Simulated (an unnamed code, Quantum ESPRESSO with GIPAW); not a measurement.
# SiP2O7: reducing one 31P shielding tensor by hand

A GIPAW calculation (PBE, plane-wave PAW, Quantum ESPRESSO with GIPAW in a patched development version; no macroscopic shape term) gives this shielding tensor, in ppm and Cartesian axes, for one P site of SiP2O7 (atom 1; PO4, Q1; site symmetry 3):

```
    364.37       21.83        0.00
    -21.83      364.37        0.00
      0.00        0.00      275.23
```

The cell is the P6_3/m form of a database entry, atoms relaxed, static and at 0 K.

**Task.** Find the isotropic shielding, the principal values, span and skew, and the reduced anisotropy and asymmetry.

1. The isotropic value is a third of the trace: (364.37 + 364.37 + 275.23) / 3 = 334.7 ppm.

2. Line positions depend to first order on the symmetric part alone, (σ + σᵀ)/2. The antisymmetric part, at most 21.8 ppm here, drops out. Less the isotropic value, the symmetric part is

```
     29.71        0.00        0.00
      0.00       29.71        0.00
      0.00        0.00      -59.43
```

3. For this traceless matrix D, let p = tr(D²)/6 = 882.9 and q = det(D)/2 = -26233. With φ = arccos(q / p^(3/2)) / 3 = 60.00°, the eigenvalues are 2√p cos(φ + 120°·m): 29.7, 29.7 and -59.4. So σ11 = 275.2, σ22 = 364.4 and σ33 = 364.4 ppm.

4. Span Ω = σ33 − σ11 = 89.1 ppm. Skew κ = 3(σ_iso − σ22)/Ω = -1.00.

5. In the Haeberlen order, zz is the value farthest from σ_iso (275.2), yy the nearest (364.4). The reduced anisotropy is σ_zz − σ_iso = -59.4 ppm and η = (σ_yy − σ_xx)/(σ_zz − σ_iso) = 0.00. η = 0 and κ = ±1 follow from the axis through the site.

6. From the shielding alone, a static powder pattern of a rigid site is 89.1 ppm wide, with its peak 0.0 ppm from the most shielded edge.

Measured cost of this study's runs, whether or not they are used above (PBE, SiP2O7, 20 atoms, k-mesh 4×4×2, cutoff 55 Ry), all on 4 MPI ranks of Arm Neoverse V1, shared host:

| program | run | wall time |
| --- | --- | --- |
| Quantum ESPRESSO's pw.x | SCF | 5.5 min |
| Quantum ESPRESSO's gipaw.x | NMR shieldings | 26 min |

Each time is that of one step. Some steps read the files of earlier runs, which need not all be listed here.

[Banner, clock, file and message-heading lines were taken out of the pw.x and gipaw.x logs.]

[Logs are printed without paths, hosts, clocks, repeated set-up lines and the standing remarks that a program may print on its own settings, such as how far it seeks lower states.]

[Hosts, paths, dates, database ids (printed as entryN), source tags and the programs' standing remarks are cut or masked in the printed files.]

[This study's Quantum ESPRESSO runs used a patched development version (8.0dev).]
